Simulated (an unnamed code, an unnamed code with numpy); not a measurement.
# AgBr: band edges, effective masses and transport, part 2 of 2

How do electrons and holes move in AgBr? Find the band edges, their curvature and the transport coefficients against doping.

unnamed code; DFT LDA, scalar-relativistic, plane waves, norm-conserving pseudopotentials.

So far, gap on the ground-state mesh (eV): step 2 (a first look on a coarse mesh) 0.374; step 3 (the cell as tabulated) 0.375; step 4 (bands over the whole zone) 0.375.

The database entry behind the starting cell differs from later determinations by our own check (about 0.6 % short of the room-temperature cell), so it need not match the best structure at ambient conditions.

**5. Curvature at the band edges**

The curvature is taken from levels at small steps around each extremum, in 13 directions and at two step lengths.

input.yaml

```yaml
crystal:
  lattice:
    - [0.0, 2.87015, 2.87015]
    - [2.87015, 0.0, 2.87015]
    - [2.87015, 2.87015, 0.0]
  atoms:
    - { symbol: Ag, position: [0.0, 0.0, 0.0] }
    - { symbol: Br, position: [0.5, 0.5, 0.5] }
kpoints:
  mp_grid: { grid: [10, 10, 10] }
hamiltonian:
  xc: lda
  pseudopotentials: { kind: nc }
scf:
  occupations: { method: gaussian, width: 0.01 }
  n_extra_bands: 8
output:
  eigenvalues: true
  eigenstates:
    kpoints:
      - [0.0, 0.0, 0.0]
      - [0.0, 0.003654388, 0.003654388]
      - [0.003654388, 0.0, 0.003654388]
      - [0.003654388, 0.003654388, 0.0]
      - [0.002584043, 0.002584043, 0.005168086]
      - [-0.002584043, 0.002584043, 0.0]
      - [0.002584043, 0.005168086, 0.002584043]
      - [-0.002584043, 0.0, 0.002584043]
      [... 151 more points cut here ...]
checkpoint:
  read: start.run
  write: ck
  compress: false
  write_wavefunctions: false
  write_every: 100000
```

Launch:

```console
$ dft run input.yaml --threads 4 --pin off --max-ram 9216MiB --backend cpu --events-out ev --progress --plain --runs-dir out
```

The program printed:

```text
[...]
Crystal: 2 atoms, lattice volume = 47.287 Å³
Basis set: ecut = 1170.089609 eV, 4285 PW (Γ)
Bands: 21, of which v1, the nominal top of the filled ones, is band 13 counted from 1 (12 counted from 0)
Symmetry: 48 space group operations
[...]
k-points: 47 of 1000
[...]
SCF iter   2: F=-4647.294862 eV  HF=-4647.294862 eV  |F-HF|=8.15e-9  |Δ(HF+E_count)|=   1.11e-6  Δρ=4.48e-6  dr2=8.79e-9  ethr=1.45e-10  ⟨swp⟩=5.0  Hψ=3130  notcnv=0
SCF 1 converged in 2 iterations: F = -4647.294862 eV  dr2 = 8.79e-9
[...]
SCF converged after 2 iterations
Free energy (F): -4647.294862 eV
[...]
Internal energy: -4647.294862 eV  (E = F + TS)
E sigma→0 (E₀):  -4647.294862 eV
Fermi energy:    8.106041 eV
[...]
--- Band table (eV; the first three rows and the last of 47) ---
  k-point 0: bands = [... 9 lower, 5.0643, 5.9860, 5.9860, 5.9860, 8.2934, 17.7743, 17.7743, 17.7743, ... 4 higher]
  k-point 1: bands = [... 9 lower, 5.0930, 5.6592, 6.3113, 6.3113, 8.9200, 16.6962, 17.5417, 17.5417, ... 4 higher]
  k-point 2: bands = [... 9 lower, 5.1696, 5.5269, 6.8672, 6.8672, 10.0403, 15.4053, 16.5414, 16.5414, ... 4 higher]
  k-point 46: bands = [... 9 lower, 5.4879, 5.5524, 5.5875, 6.2865, 11.1723, 15.1696, 15.2788, 15.7629, ... 4 higher]
```

Wall time 6.5 s (4 threads of Arm Neoverse V1, shared host); peak memory 0.59 GiB.

Numbers from this step:

```
gap                             : 0.3753 eV
least direct gap at the extrema : 2.307 eV
```

Principal masses from central differences at 0.008 and 0.03 1/Å; none where several bands meet, where no mass tensor could be fitted or where the gap at the point is too small for a parabola. Band extrema:

| band | point | k1 | k2 | k3 | valleys in the zone | degeneracy | E - E_VBM (eV) | direct gap there (eV) | m1 (m_e) | m2 (m_e) | m3 (m_e) | DOS mass of one valley (m_e) | conductivity mass (m_e) | non-parabolicity (1/eV) |
| --- | --- | --- | --- | --- | --- | --- | --- | --- | --- | --- | --- | --- | --- | --- |
| conduction | Γ | 0 | 0 | 0 | 1 | 1 | 0.3753 | 2.307 | 0.174 | 0.174 | 0.174 | 0.174 | 0.174 | - |
| conduction | X | 0 | -0.5 | -0.5 | 3 | 1 | 1.344 | 3.684 | 0.303 | 0.303 | 0.457 | 0.347 | 0.341 | - |
| valence | L | 0 | 0 | -0.5 | 4 | 2 | 0 | 3.499 | - | - | - | - | - | - |

Cartesian directions of the cell. Directional masses, by row:

| band | point | branch from the edge | offset from the edge (eV) | m along 100 (m_e) | m along 010 (m_e) | m along 001 (m_e) | m along 110 (m_e) | m along 101 (m_e) | m along 011 (m_e) | m along 111 (m_e) |
| --- | --- | --- | --- | --- | --- | --- | --- | --- | --- | --- |
| conduction | Γ | 1 | 0 | 0.174 | 0.174 | 0.174 | 0.174 | 0.174 | 0.174 | 0.174 |
| conduction | X | 1 | 0 | 0.457 | 0.303 | 0.303 | 0.364 | 0.364 | 0.303 | 0.341 |
| valence | L | 1 | 0 | 4.28 | 4.28 | 4.28 | 0.964 | 0.87 | 0.87 | 0.576 |
| valence | L | 2 | 0 | 0.272 | 0.272 | 0.272 | 0.502 | 0.275 | 0.275 | 0.363 |

The band alignment (eV, zero at the valence-band maximum):

|  | energy (eV) |
| --- | --- |
| conduction Γ | 0.38 |
| conduction X | 1.34 |
| valence L | 0.00 |
| valence L | 0.00 |

The refined gap is 0.375 eV, within a few meV of the value on the ground-state mesh.

**6. Transport from the interpolated bands**

Boltzmann transport with one relaxation time: doping only moves the chemical potential, and τ drops out of the Seebeck and Hall coefficients.

This step: DFT LDA, scalar-relativistic, plane waves, norm-conserving pseudopotentials (unnamed code with numpy post-processing).

Numbers from this step:

| Quantity | Value |
| --- | --- |
| hole density-of-states mass at 300 K | 4.8 m_e, all valleys |
| electron density-of-states mass at 300 K | 0.183 m_e, all valleys; rough where light |
| gap used | 0.3753 eV |

Rigid bands, constant relaxation time; rows that the mesh does not resolve are left out; x, y and z agree. Transport, by row, the first 40 of 45 rows:

| T (K) | doping (cm^-3, + holes) | mu - E_VBM (eV) | S x (uV/K) | sigma/tau x (1/(Ω m s)) | kappa_e/tau x (W/(m K s)) | S² sigma/tau x (W/(m K² s)) | R_H, B along z (cm³/C) | Lorenz number (1e-8 V²/K²) | conductivity mass (m_e) | minority/majority carriers | mean S with tau ~ 1/DOS (uV/K) |
| --- | --- | --- | --- | --- | --- | --- | --- | --- | --- | --- | --- |
| 300 | -1.00e21 | 1.56 | -20.3 | 8.57e19 | 6.39e14 | 3.54e10 | -0.00619 | 2.48 | 0.329 | 1.70e-27 | -4.2 |
| 300 | -3.00e20 | 1.125 | -13.6 | 3.24e19 | 2.33e14 | 5.98e9 | -0.0205 | 2.41 | 0.261 | 1.10e-19 | -5.6 |
| 300 | -1.00e20 | 0.7739 | -26.4 | 1.29e19 | 9.16e13 | 9.00e9 | -0.0618 | 2.37 | 0.219 | 2.60e-13 | -17.9 |
| 300 | -3.00e19 | 0.5618 | -55.5 | 4.34e18 | 3.00e13 | 1.34e10 | -0.208 | 2.3 | 0.195 | 3.20e-9 | -35.7 |
| 300 | -3.00e18 | 0.4 | -188.9 | 4.59e17 | 2.68e12 | 1.64e10 | -2.09 | 1.95 | 0.184 | 1.70e-5 | -149.5 |
| 300 | -1.00e18 | 0.3624 | -275.8 | 1.53e17 | 8.77e11 | 1.17e10 | -6.27 | 1.91 | 0.184 | 2.20e-4 | -231.3 |
| 300 | -1.00e17 | 0.2993 | -455.6 | 1.58e16 | 1.93e11 | 3.29e9 | -60.1 | 4.05 | 0.182 | 0.024 | -420.7 |
| 300 | 1.00e17 | 0.203 | 785.4 | 5.45e15 | 3.38e11 | 3.36e9 | 31.4 | 20.6 | 0.53 | 0.025 | -621.4 |
| 300 | 1.00e18 | 0.1441 | 707.7 | 4.95e16 | 2.99e11 | 2.48e10 | 5.19 | 2.01 | 0.57 | 2.60e-4 | 484.6 |
| 300 | 3.00e18 | 0.1157 | 614.3 | 1.48e17 | 8.04e11 | 5.59e10 | 1.74 | 1.81 | 0.57 | 2.90e-5 | 541.7 |
| 300 | 1.00e19 | 0.0844 | 510.9 | 4.94e17 | 2.65e12 | 1.29e11 | 0.521 | 1.79 | 0.571 | 2.60e-6 | 457.6 |
| 300 | 3.00e19 | 0.0554 | 416.8 | 1.48e18 | 7.94e12 | 2.57e11 | 0.173 | 1.79 | 0.571 | 2.80e-7 | 365.9 |
| 300 | 1.00e20 | 0.0224 | 315 | 4.90e18 | 2.66e13 | 4.87e11 | 0.0518 | 1.8 | 0.574 | 2.30e-8 | 266.5 |
| 300 | 3.00e20 | -0.0113 | 225.7 | 1.45e19 | 8.03e13 | 7.39e11 | 0.017 | 1.84 | 0.582 | 2.10e-9 | 182.1 |
| 300 | 1.00e21 | -0.0597 | 137.5 | 4.66e19 | 2.69e14 | 8.82e11 | 0.00492 | 1.92 | 0.604 | 9.70e-11 | 108.6 |
| 600 | -3.00e20 | 1.12 | -29.7 | 3.21e19 | 4.72e14 | 2.84e10 | -0.0206 | 2.45 | 0.263 | 1.10e-9 | -6.8 |
| 600 | -1.00e20 | 0.7672 | -52.7 | 1.27e19 | 1.77e14 | 3.52e10 | -0.0623 | 2.33 | 0.222 | 3.00e-6 | -29.8 |
| 600 | -3.00e19 | 0.5496 | -103.6 | 4.25e18 | 5.48e13 | 4.56e10 | -0.208 | 2.15 | 0.199 | 6.70e-4 | -67.2 |
| 600 | -1.00e19 | 0.4378 | -168.8 | 1.51e18 | 2.35e13 | 4.29e10 | -0.607 | 2.61 | 0.19 | 0.017 | -131.9 |
| 600 | -3.00e18 | 0.3657 | -193.9 | 5.85e17 | 2.77e13 | 2.20e10 | -1.48 | 7.89 | - | 0.19 | -208.6 |
| 600 | -1.00e18 | 0.3357 | -138.3 | 3.96e17 | 3.79e13 | 7.58e9 | -1.93 | 15.9 | - | 0.56 | -248 |
| 600 | -1.00e17 | 0.3213 | -76.6 | 3.41e17 | 4.37e13 | 2.00e9 | -1.98 | 21.4 | - | 0.94 | -267.7 |
| 600 | 1.00e17 | 0.3182 | -59.2 | 3.32e17 | 4.49e13 | 1.16e9 | -1.96 | 22.6 | - | 0.94 | -272 |
| 600 | 1.00e18 | 0.3045 | 31.1 | 3.02e17 | 4.94e13 | 2.92e8 | -1.75 | 27.2 | - | 0.57 | -290.9 |
| 600 | 3.00e18 | 0.2785 | 240.3 | 2.98e17 | 5.11e13 | 1.72e10 | -0.853 | 28.6 | - | 0.21 | -325 |
| 600 | 1.00e19 | 0.227 | 494.4 | 5.19e17 | 3.32e13 | 1.27e11 | 0.23 | 10.6 | 0.56 | 0.03 | -354.9 |
| 600 | 3.00e19 | 0.1712 | 484.8 | 1.40e18 | 2.36e13 | 3.28e11 | 0.151 | 2.82 | 0.608 | 0.0036 | -154.9 |
| 600 | 1.00e20 | 0.1078 | 392.9 | 4.58e18 | 4.59e13 | 7.06e11 | 0.0484 | 1.67 | 0.616 | 3.20e-4 | 231.9 |
| 600 | 3.00e20 | 0.0471 | 300.4 | 1.36e19 | 1.30e14 | 1.23e12 | 0.0161 | 1.58 | 0.62 | 3.30e-5 | 258.6 |
| 600 | 1.00e21 | -0.0288 | 200.6 | 4.47e19 | 4.35e14 | 1.80e12 | 0.00476 | 1.62 | 0.631 | 2.30e-6 | 181.3 |
| 900 | -3.00e20 | 1.108 | -47.6 | 3.19e19 | 7.25e14 | 7.22e10 | -0.0207 | 2.53 | 0.265 | 3.20e-6 | -7.4 |
| 900 | -1.00e20 | 0.7559 | -77.7 | 1.25e19 | 2.57e14 | 7.55e10 | -0.0623 | 2.28 | 0.226 | 8.90e-4 | -44.8 |
| 900 | -3.00e19 | 0.5349 | -125.9 | 4.40e18 | 1.32e14 | 6.98e10 | -0.192 | 3.33 | - | 0.049 | -95.8 |
| 900 | -1.00e19 | 0.441 | -107.9 | 2.37e18 | 1.83e14 | 2.76e10 | -0.33 | 8.56 | - | 0.34 | -143.8 |
| 900 | -3.00e18 | 0.4066 | -57.7 | 1.92e18 | 2.25e14 | 6.41e9 | -0.359 | 13 | - | 0.73 | -166.5 |
| 900 | -1.00e18 | 0.3972 | -36.5 | 1.83e18 | 2.38e14 | 2.44e9 | -0.357 | 14.4 | - | 0.9 | -173.1 |
| 900 | -1.00e17 | 0.393 | -26 | 1.80e18 | 2.43e14 | 1.22e9 | -0.354 | 15 | - | 0.99 | -176.1 |
| 900 | 1.00e17 | 0.3921 | -23.6 | 1.79e18 | 2.45e14 | 9.99e8 | -0.353 | 15.2 | - | 0.99 | -176.8 |
| 900 | 1.00e18 | 0.3881 | -12.5 | 1.76e18 | 2.50e14 | 2.75e8 | -0.349 | 15.8 | - | 0.9 | -179.7 |
| 900 | 3.00e18 | 0.3793 | 13.8 | 1.70e18 | 2.60e14 | 3.23e8 | -0.336 | 17 | - | 0.74 | -186.1 |

Mean of the diagonal. Table of Seebeck coefficient by p-type doping:

| p-type doping (cm^-3) | 300 K (μV/K) | 600 K (μV/K) | 900 K (μV/K) |
| --- | --- | --- | --- |
| 1.0e17 | 785 | -59.2 | -23.6 |
| 1.0e18 | 708 | 31.1 | -12.5 |
| 3.0e18 | 614 | 240 | 13.8 |
| 1.0e19 | 511 | 494 | 114 |
| 3.0e19 | 417 | 485 | 317 |
| 1.0e20 | 315 | 393 | 401 |
| 3.0e20 | 226 | 300 | 335 |
| 1.0e21 | 138 | 201 | 236 |

Density of states against energy, zero at the valence-band maximum; read off at these points:

| energy (eV) | density of states (states/eV/cell) |
| --- | --- |
| -1.50 | 2.01 |
| -1.40 | 1.85 |
| -1.38 | 2.08 |
| -1.30 | 1.86 |
| -1.20 | 1.89 |
| -1.14 | 1.82 |
| -1.10 | 1.70 |
| -1.00 | 1.75 |
| -0.90 | 1.72 |
| -0.80 | 1.58 |
| -0.70 | 1.61 |
| -0.60 | 1.63 |
| -0.50 | 1.44 |
| -0.48 | 1.61 |
| -0.40 | 1.60 |
| -0.36 | 1.65 |
| -0.30 | 1.48 |
| -0.20 | 1.49 |
| -0.10 | 1.50 |
| 0.00 | 0.034 |
| 0.10 | 0 |
| 0.20 | 0 |
| 0.30 | 0 |
| 0.40 | 0.005 |
| 0.50 | 0.008 |
| 0.60 | 0.00700 |
| 0.70 | 0.0270 |
| 0.80 | 0.025 |
| 0.90 | 0.011 |
| 1.00 | 0.021 |
| 1.10 | 0.027 |
| 1.20 | 0.0470 |
| 1.30 | 0.052 |
| 1.40 | 0.106 |
| 1.50 | 0.15 |
| 1.60 | 0.168 |
| 1.70 | 0.200 |
| 1.80 | 0.227 |

The hot, lightly doped rows show conduction by both carriers. Its onset is set by the gap, which a semilocal level does not get right.

Settings: bands on 16×16×16 points, 940 star functions (5 a point), sums on 99×99×99; no shift of the gap.

The thermal density-of-states mass of electrons, 0.18 mₑ, agrees with 0.17 mₑ from the curvature and the valley count.

**7. What came out**

- gap: 0.375 eV, indirect
- valence-band maximum: L
- conduction-band minimum: Γ
- electron masses (mₑ): 0.174, 0.174, 0.174
- hole valleys: 4
- hole masses along [100], from the top branch down (mₑ): 4.28, 0.272
- hole masses along [111], from the top branch down (mₑ): 0.576, 0.363
- Seebeck coefficient at 300 K, p-type 1e19 cm⁻³ (x, y, z): 511, 511, 511 µV/K

In words: AgBr has an indirect gap of 0.38 eV at this level, from L to Γ, with conductivity masses of 0.17 mₑ (from the curvature) for electrons and 0.57 mₑ (thermal average) for holes. The conduction valley is nearly isotropic. The valence top is 2-fold degenerate, so holes have several branches whose masses depend on direction. At 1e20 cm⁻³ and 300 K the power factor over τ is larger for holes, by a factor of 54; equal relaxation times are assumed, which favours heavy bands. At low doping and high temperature, carriers excited across this gap cut the Seebeck coefficient and raise the Lorenz number. Semilocal functionals usually give gaps that are too small, and light masses that are too light along with them. Spin–orbit coupling is left out, which can shift and split bands of the heavier elements. The cell is held at the given size, where this functional leaves a pressure of -4.2 GPa; gaps, masses and elastic constants belong to that cell.

[Launcher and loader lines and one remark on files are left out of these logs.]

[Logs are printed without paths, hosts, clocks, repeated set-up lines and the standing remarks that a program may print on its own settings, such as how far it seeks lower states.]

[Hosts, paths, dates, database ids (printed as entryN), source tags and the programs' standing remarks are cut or masked in the printed files.]
